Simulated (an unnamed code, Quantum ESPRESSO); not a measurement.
# Simulated XPS, UPS and emission spectra of ZnInGaO4, part 3 of 7

Wanted: projected DOS of ZnInGaO4, weighted into photoemission and X-ray emission spectra, at several levels of theory.

The unnamed code and Quantum ESPRESSO 7.5; DFT, PBE, plane-wave PAW, default files, scalar-relativistic (the session's first sound run).

So far. Step 2 (Self-consistent run, DOS and bands): At this level the gap is 1.07 eV on the path.

## Step 4: With LDA

This step: DFT, LDA, plane-wave PAW, default files, scalar-relativistic (unnamed code).

The run is repeated with LDA on the same cell, to see how much the levels hang on the functional.

File input.yaml:

```yaml
crystal:
  lattice:
    - [1.6803268679, 0.9701371695, 8.713405462]
    - [-1.6803268679, 0.9701371695, 8.713405462]
    - [0.0, -1.940274339, 8.713405462]
  atoms:
    - { symbol: In, position: [0.002768, 0.002768, 0.002768] }
    - { symbol: Ga, position: [0.787034, 0.787034, 0.787034] }
    - { symbol: Zn, position: [0.218382, 0.218382, 0.218382] }
    - { symbol: O, position: [0.863599, 0.863599, 0.863599] }
    - { symbol: O, position: [0.121717, 0.121717, 0.121717] }
    - { symbol: O, position: [0.711358, 0.711358, 0.711358] }
    - { symbol: O, position: [0.295143, 0.295143, 0.295143] }
kpoints:
  mp_grid: { grid: [8, 8, 8] }
  band_path:
    path:
      - [[0.0, 0.0, 0.0], [0.5, 0.5, 0.5], [0.825069, 0.174931, 0.5]]
      - [[0.5, -0.174931, 0.174931], [0.5, 0.0, 0.0], [0.0, 0.0, 0.0], [0.337465, -0.337465, 0.0]]
      - [[0.662535, 0.0, 0.337465], [0.5, 0.0, 0.5], [0.0, 0.0, 0.0]]
    npoints: 12
scf:
  occupations: { method: fermi_dirac, width: 0.02 }
  n_extra_bands: 18
hamiltonian:
  xc: lda
  pseudopotentials: { kind: paw }
output:
  forces: true
  stress: true
  dos:
    projected: true
    de: 0.05
    e_range: [-28, 12]
    nscf_kmesh: { grid: [14, 14, 14] }
  fatbands: true
```

Command:

```sh
$ dft run input.yaml --threads 4 --pin off --max-ram 8192MiB --backend cpu --events-out ev --progress --plain --runs-dir out
```

Numbers of over 12 decimals in the logs are rounded to 6 here.

The program printed:

```text
[...]
Crystal: 7 atoms, lattice volume = 85.225 Å³
Basis set: ecut = 420 eV, 1667 PW (Γ), FFT grids on a1−a3, a2−a3, a3
Bands: 49, of which v1, the nominal top of the filled ones, is band 31 counted from 1 (30 counted from 0)
Symmetry: 6 space group operations
[...]
k-points: 65 of 512 (time reversal used)
[...]
SCF iter   1: F=—  HF=-14633.220179 eV  |F-HF|=—  |Δ(HF+E_count)|=         —  Δρ=1.97e-2  dr2=2.92e-1  ethr=1.77e-3  ⟨swp⟩=6.0  Hψ=13346  notcnv=0  defer=214
[...]
SCF iter   8: F=-14633.138073 eV  HF=-14633.138073 eV  |F-HF|=3.67e-8  |Δ(HF+E_count)|=   7.69e-8  Δρ=8.35e-6  dr2=5.66e-8  ethr=1.61e-10  ⟨swp⟩=10.4  Hψ=18255  notcnv=0
SCF 1 converged in 8 iterations: F = -14633.138073 eV  dr2 = 5.66e-8
[...]
SCF converged after 8 iterations
Free energy (F): -14633.138073 eV
[...]
Internal energy: -14633.138073 eV  (E = F + TS)
E sigma→0 (E₀):  -14633.138073 eV
Fermi energy:    7.893753 eV
[...]
--- Forces (eV/Å), atoms counted from 1 ---
  atom   1  In     0.00000000    -0.00000000     0.06040933
  atom   2  Ga    -0.00000000    -0.00000000     0.03381034
  atom   3  Zn     0.00000000     0.00000000     0.00685624
  atom   4  O      0.00000000     0.00000000    -0.08115136
  atom   5  O     -0.00000000    -0.00000000    -0.01466995
  atom   6  O     -0.00000000    -0.00000000    -0.07841115
  atom   7  O      0.00000000     0.00000000     0.07317329
  max |Σ_I F_I| component: 1.67e-5 eV/Å
--- Stress (GPa, compression-positive) ---
      -11.933007       0.000000      -0.000000
        0.000000     -11.933007      -0.000000
       -0.000000      -0.000000     -11.951754
  P = ⅓ Tr σ = -11.9393 GPa (-119.393 kbar)
--- Band table (eV; the first three rows and the last of 65) ---
  k-point 0: bands = [... 27 lower, 6.6483, 6.8666, 7.3744, 7.3744, 8.3587, 11.4756, 12.1355, 12.9287, ... 14 higher]
  k-point 1: bands = [... 27 lower, 6.6655, 6.7188, 7.0989, 7.2537, 9.3731, 11.7071, 12.4504, 13.4788, ... 14 higher]
  k-point 2: bands = [... 27 lower, 6.5741, 6.6313, 6.9512, 7.0014, 10.9308, 12.1828, 13.0274, 14.5349, ... 14 higher]
  k-point 64: bands = [... 27 lower, 6.6220, 6.6220, 7.3720, 7.3720, 9.7532, 10.1186, 12.3620, 13.2172, ... 14 higher]
```

The job ended after 35 s (4 threads of Arm Neoverse V2, shared host; peak memory 0.83 GiB; 2.3 min of CPU time).

Numbers from this step:

```
free energy                                    : -14633.1381 eV
Fermi energy                                   : 7.894 eV
pressure                                       : -11.94 GPa
gap on the k-mesh                              : 0.9844 eV
share of occupied states in no projected shell : 0.0044 of the occupied states in the window
gap on the path                                : 0.9844 eV
least direct gap on the path                   : 0.9844 eV
```

Electronic bands along the path, in eV, zero at the valence-band maximum; v1 is the highest filled band, c1 the lowest empty one:

```
     point     v4     v3     v2     v1    c1    c2    c3    c4
         Γ  -0.73  -0.51   0.00   0.00  0.98  4.10  4.76  5.55
   halfway  -0.74  -0.74   0.00   0.00  1.55  3.55  4.92  5.71
         T  -0.75  -0.75   0.00   0.00  2.38  2.74  4.99  5.84
   halfway  -1.24  -0.63  -0.61  -0.25  4.29  4.59  6.03  7.80
        H2  -1.49  -1.27  -0.66  -0.32  5.98  7.12  7.81  7.92
jump to H0  -1.49  -1.27  -0.66  -0.32  5.98  7.12  7.81  7.92
   halfway  -1.50  -0.88  -0.81  -0.21  5.56  6.33  7.06  7.50
         L  -1.10  -1.05  -0.49  -0.24  4.92  5.60  6.33  6.97
   halfway  -0.80  -0.74  -0.42  -0.37  3.56  4.81  5.65  7.16
         Γ  -0.73  -0.51   0.00   0.00  0.98  4.10  4.76  5.55
   halfway  -1.24  -0.77  -0.61  -0.32  4.13  5.16  6.01  7.57
        S0  -1.49  -1.26  -0.66  -0.32  5.99  7.13  7.83  7.93
jump to S2  -1.49  -1.26  -0.66  -0.32  5.99  7.13  7.83  7.93
   halfway  -1.30  -1.15  -0.80  -0.41  5.54  6.16  6.89  7.60
         F  -1.25  -1.06  -0.77  -0.42  5.03  5.46  6.32  7.08
   halfway  -0.81  -0.71  -0.41  -0.34  3.55  4.67  5.79  7.26
         Γ  -0.73  -0.51   0.00   0.00  0.98  4.10  4.76  5.55
```

Of the projections kept (In s, In p, In d, Ga s, Ga p, Ga d, Zn s, Zn d, O s, O p, not projected), the largest for each band there; the rest of the weight can lie on other orbitals:

| point | v4 | v3 | v2 | v1 | c1 | c2 | c3 | c4 |
| --- | --- | --- | --- | --- | --- | --- | --- | --- |
| Γ | O p 0.93 | O p 0.90 | O p 0.77 | O p 0.77 | O s 0.32 | O p 0.35 | Zn s 0.37 | In p 0.69 |
| T | O p 0.93 | O p 0.93 | O p 0.77 | O p 0.77 | In s 0.33 | O p 0.28 | O p 0.26 | In p 0.62 |
| H2 | O p 0.79 | O p 0.92 | O p 0.92 | O p 0.88 | In s 0.62 | Ga s 0.51 | Zn s 0.46 | Ga p 0.56 |
| H0 | O p 0.79 | O p 0.92 | O p 0.92 | O p 0.88 | In s 0.62 | Ga s 0.51 | Zn s 0.46 | Ga p 0.56 |
| L | O p 0.84 | O p 0.91 | O p 0.91 | O p 0.86 | In s 0.34 | O p 0.24 | In p 0.31 | not projected 0.45 |
| Γ | O p 0.93 | O p 0.90 | O p 0.77 | O p 0.77 | O s 0.32 | O p 0.35 | Zn s 0.37 | In p 0.69 |

The two runs compared:

```
                         quantity  this run  base run  difference
             gap on the path (eV)    0.9844    1.0656     -0.0812
least direct gap on the path (eV)    0.9844    1.0656     -0.0812
           gap on the k-mesh (eV)   0.98436    1.0656     -0.0812
```

The two runs differ clearly in the gap on the k-mesh: 0.984 eV against 1.07 eV.

At this level the gap is 0.98 eV on the path.

## Step 5: The same cell in Quantum ESPRESSO

This step: DFT, PBE, plane waves, ultrasoft GBRV pseudopotentials, scalar-relativistic (Quantum ESPRESSO 7.5).

The main run's cell is run in Quantum ESPRESSO, with other potentials, to see which digits hang on the program.

File scf.in:

```
&control
  calculation = 'scf'
  prefix = 'pes'
  outdir = './tmp'
  pseudo_dir = './pp'
  tprnfor = .true.
  tstress = .true.
/
&system
  ibrav = 0
  nat = 7
  ntyp = 4
  ecutwfc = 40.0
  ecutrho = 200.0
  occupations = 'smearing'
  nbnd = 56
  smearing = 'fd'
  degauss = 0.00147
/
&electrons
  conv_thr = 7e-09
  mixing_beta = 0.5
  electron_maxstep = 120
/
ATOMIC_SPECIES
In 114.8180 in_pbe_v1.4.uspp.F.UPF
Ga 69.7230 ga_pbe_v1.4.uspp.F.UPF
Zn 65.3800 zn_pbe_v1.uspp.F.UPF
O 15.9990 o_pbe_v1.2.uspp.F.UPF
CELL_PARAMETERS angstrom
 1.680326868 0.970137169 8.713405462
 -1.680326868 0.970137169 8.713405462
 0.000000000 -1.940274339 8.713405462
ATOMIC_POSITIONS crystal
In 0.002768000 0.002768000 0.002768000
Ga 0.787034000 0.787034000 0.787034000
Zn 0.218382000 0.218382000 0.218382000
O 0.863599000 0.863599000 0.863599000
O 0.121717000 0.121717000 0.121717000
O 0.711358000 0.711358000 0.711358000
O 0.295143000 0.295143000 0.295143000
K_POINTS automatic
8 8 8 0 0 0
```

Command:

```sh
$ OMP_NUM_THREADS=1 mpirun -n 4 pw.x -nk 4 -in scf.in > scf.out
```

The program printed:

```text
Program PWSCF v.7.5 starts

     This program is part of the open-source Quantum ESPRESSO suite
     for quantum simulation of materials; please cite
         "P. Giannozzi et al., J. Phys.:Condens. Matter 21 395502 (2009);
         "P. Giannozzi et al., J. Phys.:Condens. Matter 29 465901 (2017);
         "P. Giannozzi et al., J. Chem. Phys. 152 154105 (2020);
          URL
     in publications or presentations arising from this work. More details at

     Parallel version (MPI & OpenMP), running on       4 processor cores
     Number of MPI processes:                 4
     Threads/MPI process:                     1

     MPI processes distributed on     1 nodes
     186093 MiB available memory on the printing compute node when the environment starts

     Current dimensions of program PWSCF are:
     Max number of different atomic species (ntypx) = 10
     Max number of k-points (npk) =  40000
     Max angular momentum in pseudopotentials (lmaxx) =  4
     Message from routine setup:
     using ibrav=0 with symmetry is DISCOURAGED, use correct ibrav instead

     K-points division:     npool     =       4
     Subspace diagonalization in iterative solution of the eigenvalue problem:
     a serial algorithm will be used

     G-vector sticks info
     --------------------
     sticks:   dense  smooth     PW     G-vecs:    dense   smooth      PW
     Sum        1673    1335    453                27489    19693    3849

     Using Slab Decomposition

     bravais-lattice index     =            0
     lattice parameter (alat)  =      16.8692  a.u.
     unit-cell volume          =     575.1256 (a.u.)^3
     number of atoms/cell      =            7
     number of atomic types    =            4
     number of electrons       =        76.00
     number of Kohn-Sham states=           56
     kinetic-energy cutoff     =      40.0000  Ry
     charge density cutoff     =     200.0000  Ry
     scf convergence threshold =      7.0E-09
     mixing beta               =       0.5000
     number of iterations used =            8  plain     mixing
     Exchange-correlation= SLA  PW   PBE  PBE
                           (   1   4   3   4   0   0   0)

     celldm(1)=  16.869243  celldm(2)=   0.000000  celldm(3)=   0.000000
     celldm(4)=   0.000000  celldm(5)=   0.000000  celldm(6)=   0.000000

     crystal axes: (cart. coord. in units of alat)
               a(1) = (   0.188234   0.108677   0.976093 )
               a(2) = (  -0.188234   0.108677   0.976093 )
               a(3) = (   0.000000  -0.217353   0.976093 )

     reciprocal axes: (cart. coord. in units 2 pi/alat)
               b(1) = (  2.656275  1.533601  0.341498 )
               b(2) = ( -2.656275  1.533601  0.341498 )
               b(3) = (  0.000000 -3.067202  0.341498 )

     PseudoPot. # 1 for In read from file:
     ./pp/in_pbe_v1.4.uspp.F.UPF
     Pseudo is Ultrasoft + core correction, Zval = 13.0
     Generated by new atomic code, or converted to UPF format
     Using radial grid of  889 points,  6 beta functions with:
                l(1) =   0
                l(2) =   0
                l(3) =   1
                l(4) =   1
                l(5) =   2
                l(6) =   2
     Q(r) pseudized with  6 coefficients,  rinner =    1.400   1.400   1.400
                                                       1.400   1.400

     PseudoPot. # 2 for Ga read from file:
     ./pp/ga_pbe_v1.4.uspp.F.UPF
     Pseudo is Ultrasoft + core correction, Zval = 19.0
     Generated by new atomic code, or converted to UPF format
     Using radial grid of  871 points,  6 beta functions with:
                l(1) =   0
                l(2) =   0
                l(3) =   1
                l(4) =   1
                l(5) =   2
                l(6) =   2
     Q(r) pseudized with  8 coefficients,  rinner =    1.250   1.250   1.250
                                                       1.250   1.250

     PseudoPot. # 3 for Zn read from file:
     ./pp/zn_pbe_v1.uspp.F.UPF
     Pseudo is Ultrasoft, Zval = 20.0
     Generated by new atomic code, or converted to UPF format
     Using radial grid of  943 points,  6 beta functions with:
                l(1) =   0
                l(2) =   0
                l(3) =   1
                l(4) =   1
                l(5) =   2
                l(6) =   2
     Q(r) pseudized with  8 coefficients,  rinner =    1.100   1.100   1.100
                                                       1.100   1.100

     PseudoPot. # 4 for O  read from file:
     ./pp/o_pbe_v1.2.uspp.F.UPF
     Pseudo is Ultrasoft + core correction, Zval =  6.0
     Generated by new atomic code, or converted to UPF format
     Using radial grid of  737 points,  5 beta functions with:
                l(1) =   0
                l(2) =   0
                l(3) =   1
                l(4) =   1
                l(5) =   2
     Q(r) pseudized with  8 coefficients,  rinner =    0.900   0.900   0.900
                                                       0.900   0.900

     atomic species   valence    mass     pseudopotential
     In               13.00   114.81800     In( 1.00)
     Ga               19.00    69.72300     Ga( 1.00)
     Zn               20.00    65.38000     Zn( 1.00)
     O                 6.00    15.99900     O ( 1.00)

      6 Sym. Ops. (no inversion) found

   Cartesian axes

     site n.     atom                  positions (alat units)
         1        In     tau(   1) = (  -0.0000000  -0.0000000   0.0081055  )
         2        Ga     tau(   2) = (  -0.0000000  -0.0000000   2.3046551  )
         3        Zn     tau(   3) = (   0.0000000  -0.0000000   0.6394834  )
         4        O      tau(   4) = (   0.0000000  -0.0000000   2.5288588  )
         5        O      tau(   5) = (   0.0000000  -0.0000000   0.3564213  )
         6        O      tau(   6) = (  -0.0000000  -0.0000000   2.0830547  )
         7        O      tau(   7) = (  -0.0000000  -0.0000000   0.8642610  )

     number of k points=    65  Fermi-Dirac smearing, width (Ry)=  0.0015
                       cart. coord. in units 2pi/alat
        k(    1) = (   0.0000000   0.0000000   0.0000000), wk =   0.0039062
        k(    2) = (   0.0000000  -0.3834002   0.0426872), wk =   0.0234375
        k(    3) = (   0.0000000  -0.7668004   0.0853744), wk =   0.0234375
        k(    4) = (   0.0000000  -1.1502006   0.1280616), wk =   0.0234375
        k(    5) = (   0.0000000   1.5336008  -0.1707488), wk =   0.0117188
        k(    6) = (  -0.3320343  -0.1917001   0.0853744), wk =   0.0234375
        k(    7) = (  -0.3320343  -0.5751003   0.1280616), wk =   0.0468750
[...]
k =-0.3320-0.1917 0.0854 (  2468 PWs)   bands (ev):

[...]
k =-0.3320-0.5751 0.1281 (  2465 PWs)   bands (ev):

[...]
k =-0.3320-0.9585 0.1707 (  2462 PWs)   bands (ev):

[...]
k =-0.3320 1.7253-0.1281 (  2453 PWs)   bands (ev):

[...]
k =-0.3320 1.3419-0.0854 (  2452 PWs)   bands (ev):

[...]
k =-0.3320 0.9585-0.0427 (  2455 PWs)   bands (ev):

[...]
k =-0.3320 0.5751 0.0000 (  2467 PWs)   bands (ev):

[...]
k =-0.6641-0.3834 0.1707 (  2470 PWs)   bands (ev):

[...]
k =-0.6641-0.7668 0.2134 (  2455 PWs)   bands (ev):

[...]
k =-0.6641 1.9170-0.0854 (  2451 PWs)   bands (ev):

[...]
k =-0.6641 1.5336-0.0427 (  2445 PWs)   bands (ev):

[...]
k =-0.6641 1.1502 0.0000 (  2452 PWs)   bands (ev):

[...]
k =-0.9961-0.5751 0.2561 (  2455 PWs)   bands (ev):

[...]
k =-0.9961 2.1087-0.0427 (  2440 PWs)   bands (ev):

[...]
k =-0.9961 1.7253 0.0000 (  2432 PWs)   bands (ev):

[...]
k = 1.3281 0.7668-0.3415 (  2468 PWs)   bands (ev):

[...]
k = 0.0000 0.0000 0.1281 (  2463 PWs)   bands (ev):

[...]
k = 0.0000-0.3834 0.1707 (  2467 PWs)   bands (ev):

[...]
k = 0.0000-0.7668 0.2134 (  2468 PWs)   bands (ev):

[...]
k = 0.0000 1.9170-0.0854 (  2456 PWs)   bands (ev):

[...]
k = 0.0000 1.5336-0.0427 (  2453 PWs)   bands (ev):

[...]
k = 0.0000 1.1502 0.0000 (  2461 PWs)   bands (ev):

[...]
k = 0.0000 0.7668 0.0427 (  2466 PWs)   bands (ev):

[...]
k =-0.3320-0.1917 0.2134 (  2467 PWs)   bands (ev):

[...]
k =-0.3320-0.5751 0.2561 (  2470 PWs)   bands (ev):

[...]
k =-0.3320 2.1087-0.0427 (  2461 PWs)   bands (ev):

[...]
k =-0.3320 1.7253 0.0000 (  2453 PWs)   bands (ev):

[...]
k =-0.3320 1.3419 0.0427 (  2451 PWs)   bands (ev):

[...]
k =-0.3320 0.9585 0.0854 (  2457 PWs)   bands (ev):

[...]
k =-0.6641-0.3834 0.2988 (  2476 PWs)   bands (ev):

[...]
k =-0.6641 2.3004 0.0000 (  2454 PWs)   bands (ev):

[...]
k =-0.6641 1.9170 0.0427 (  2449 PWs)   bands (ev):

[...]
k =-0.6641 1.5336 0.0854 (  2439 PWs)   bands (ev):

[...]
k =-0.6641 1.1502 0.1281 (  2446 PWs)   bands (ev):

[...]
k = 1.6602 0.9585-0.2988 (  2462 PWs)   bands (ev):

[...]
k = 1.6602 0.5751-0.2561 (  2442 PWs)   bands (ev):

[...]
k = 1.6602 0.1917-0.2134 (  2432 PWs)   bands (ev):

[...]
k = 1.6602-0.1917-0.1707 (  2448 PWs)   bands (ev):

[...]
k = 1.3281 0.7668-0.2134 (  2457 PWs)   bands (ev):

[...]
k = 1.3281 0.3834-0.1707 (  2444 PWs)   bands (ev):

[...]
k = 0.9961 0.5751-0.1281 (  2455 PWs)   bands (ev):

[...]
k = 0.0000 0.0000 0.2561 (  2451 PWs)   bands (ev):

[...]
k = 0.0000-0.3834 0.2988 (  2475 PWs)   bands (ev):

[...]
k = 0.0000 2.3004 0.0000 (  2467 PWs)   bands (ev):

[...]
k = 0.0000 1.9170 0.0427 (  2464 PWs)   bands (ev):

[...]
k = 0.0000 1.5336 0.0854 (  2445 PWs)   bands (ev):

[...]
k =-0.3320-0.1917 0.3415 (  2474 PWs)   bands (ev):

[...]
k =-0.3320 2.4921 0.0427 (  2468 PWs)   bands (ev):

[...]
k =-0.3320 2.1087 0.0854 (  2460 PWs)   bands (ev):

[...]
k =-0.3320 1.7253 0.1281 (  2448 PWs)   bands (ev):

[...]
k = 1.9922 1.1502-0.2561 (  2480 PWs)   bands (ev):

[...]
k = 1.9922 0.7668-0.2134 (  2459 PWs)   bands (ev):

[...]
k = 1.9922 0.3834-0.1707 (  2452 PWs)   bands (ev):

[...]
k = 1.6602 0.9585-0.1707 (  2464 PWs)   bands (ev):

[...]
k = 0.0000-0.0000 0.3842 (  2454 PWs)   bands (ev):

[...]
k = 0.0000 2.6838 0.0854 (  2484 PWs)   bands (ev):

[...]
k = 0.0000 2.3004 0.1281 (  2479 PWs)   bands (ev):

[...]
k = 2.3242 1.3419-0.2134 (  2486 PWs)   bands (ev):

[...]
k = 2.3242 0.9585-0.1707 (  2472 PWs)   bands (ev):

[...]
21.0338  21.8975  22.8400  24.0076  24.6159  25.1628  26.2584  26.4273

          k = 0.0000 0.0000-0.5122 (  2464 PWs)   bands (ev):

  -114.3034 -84.0340 -84.0340 -83.9428 -68.5025 -68.5025 -68.4950  -9.8210
    -9.0153  -8.3296  -7.9586  -4.7388  -4.7388  -4.3742  -4.3742  -4.1726
    -4.1237  -4.1237  -3.8103  -3.8103  -3.8018   3.3322   3.6466   3.6466
     4.1046   4.6272   4.6272   4.9736   6.1655   6.1655   6.8541   7.1321
     7.3052   7.3052   7.8136   7.8136   8.5852   8.5852  11.0469  11.4152
    13.7280  14.6184  18.6952  18.6952  18.8057  20.4809  20.4809  20.7249
    22.0004  22.0004  24.3943  24.8398  25.0974  25.0974  25.6394  26.3085

     the Fermi energy is     9.3099 ev

!    total energy              =   -1139.82010047 Ry
     estimated scf accuracy    <          3.3E-09 Ry
     smearing contrib. (-TS)   =      -0.00000000 Ry
     internal energy E=F+TS    =   -1139.82010047 Ry

     The total energy is F=E-TS. E is the sum of the following terms:
     one-electron contribution =    -886.78041297 Ry
     hartree contribution      =     487.71237662 Ry
     xc contribution           =    -158.16927869 Ry
     ewald contribution        =    -582.58278544 Ry

     convergence has been achieved in  19 iterations

     Forces acting on atoms (cartesian axes, Ry/au):

     atom    1 type  1   force =     0.00000000    0.00000000    0.00170967
     atom    2 type  2   force =     0.00000000    0.00000000    0.00099011
     atom    3 type  3   force =     0.00000000    0.00000000    0.00143401
     atom    4 type  4   force =     0.00000000   -0.00000000   -0.00003667
     atom    5 type  4   force =    -0.00000000    0.00000000   -0.00307107
     atom    6 type  4   force =    -0.00000000    0.00000000   -0.00470419
     atom    7 type  4   force =    -0.00000000   -0.00000000    0.00367814

     Total force =     0.007145     Total SCF correction =     0.000124

     Computing stress (Cartesian axis) and pressure

          total   stress  (Ry/bohr**3)                   (kbar)     P=      -10.58
  -0.00007353   0.00000000  -0.00000000          -10.82        0.00       -0.00
   0.00000000  -0.00007353  -0.00000000            0.00      -10.82       -0.00
  -0.00000000  -0.00000000  -0.00006861           -0.00       -0.00      -10.09

     XML data file, charge density, pseudopotentials, collected wavefunctions

     Called by init_run:

     Called by electrons:

     Called by c_bands:

     Called by *egterg:

     Called by h_psi:

     General routines

     Parallel routines

=------------------------------------------------------------------------------=
   JOB DONE.
=------------------------------------------------------------------------------=
```

Numbers from this step:

| Property | Result |
| --- | --- |
| free energy | -15508.0425 eV |
| Fermi energy | 9.310 eV |
| pressure | -1.058 GPa |
| gap on the k-mesh | 1.085 eV |

At this level the gap is 1.08 eV on the k-mesh of the self-consistent run, which can miss the band edges.

[end of part 3 of 7]

[Logs are printed without paths, hosts, clocks, repeated set-up lines and the standing remarks that a program may print on its own settings, such as how far it seeks lower states.]

[Hosts, paths, dates, database ids (printed as entryN), source tags and the programs' standing remarks are cut or masked in the printed files.]

[Maps of the electrostatic potential energy from the unnamed code leave out the sawtooth potential of an applied field or a dipole correction, so their vacuum need not be flat; work functions include it.]

[Peak lists hold at most the 14 tallest peaks of each spectrum; further lines can be left out.]
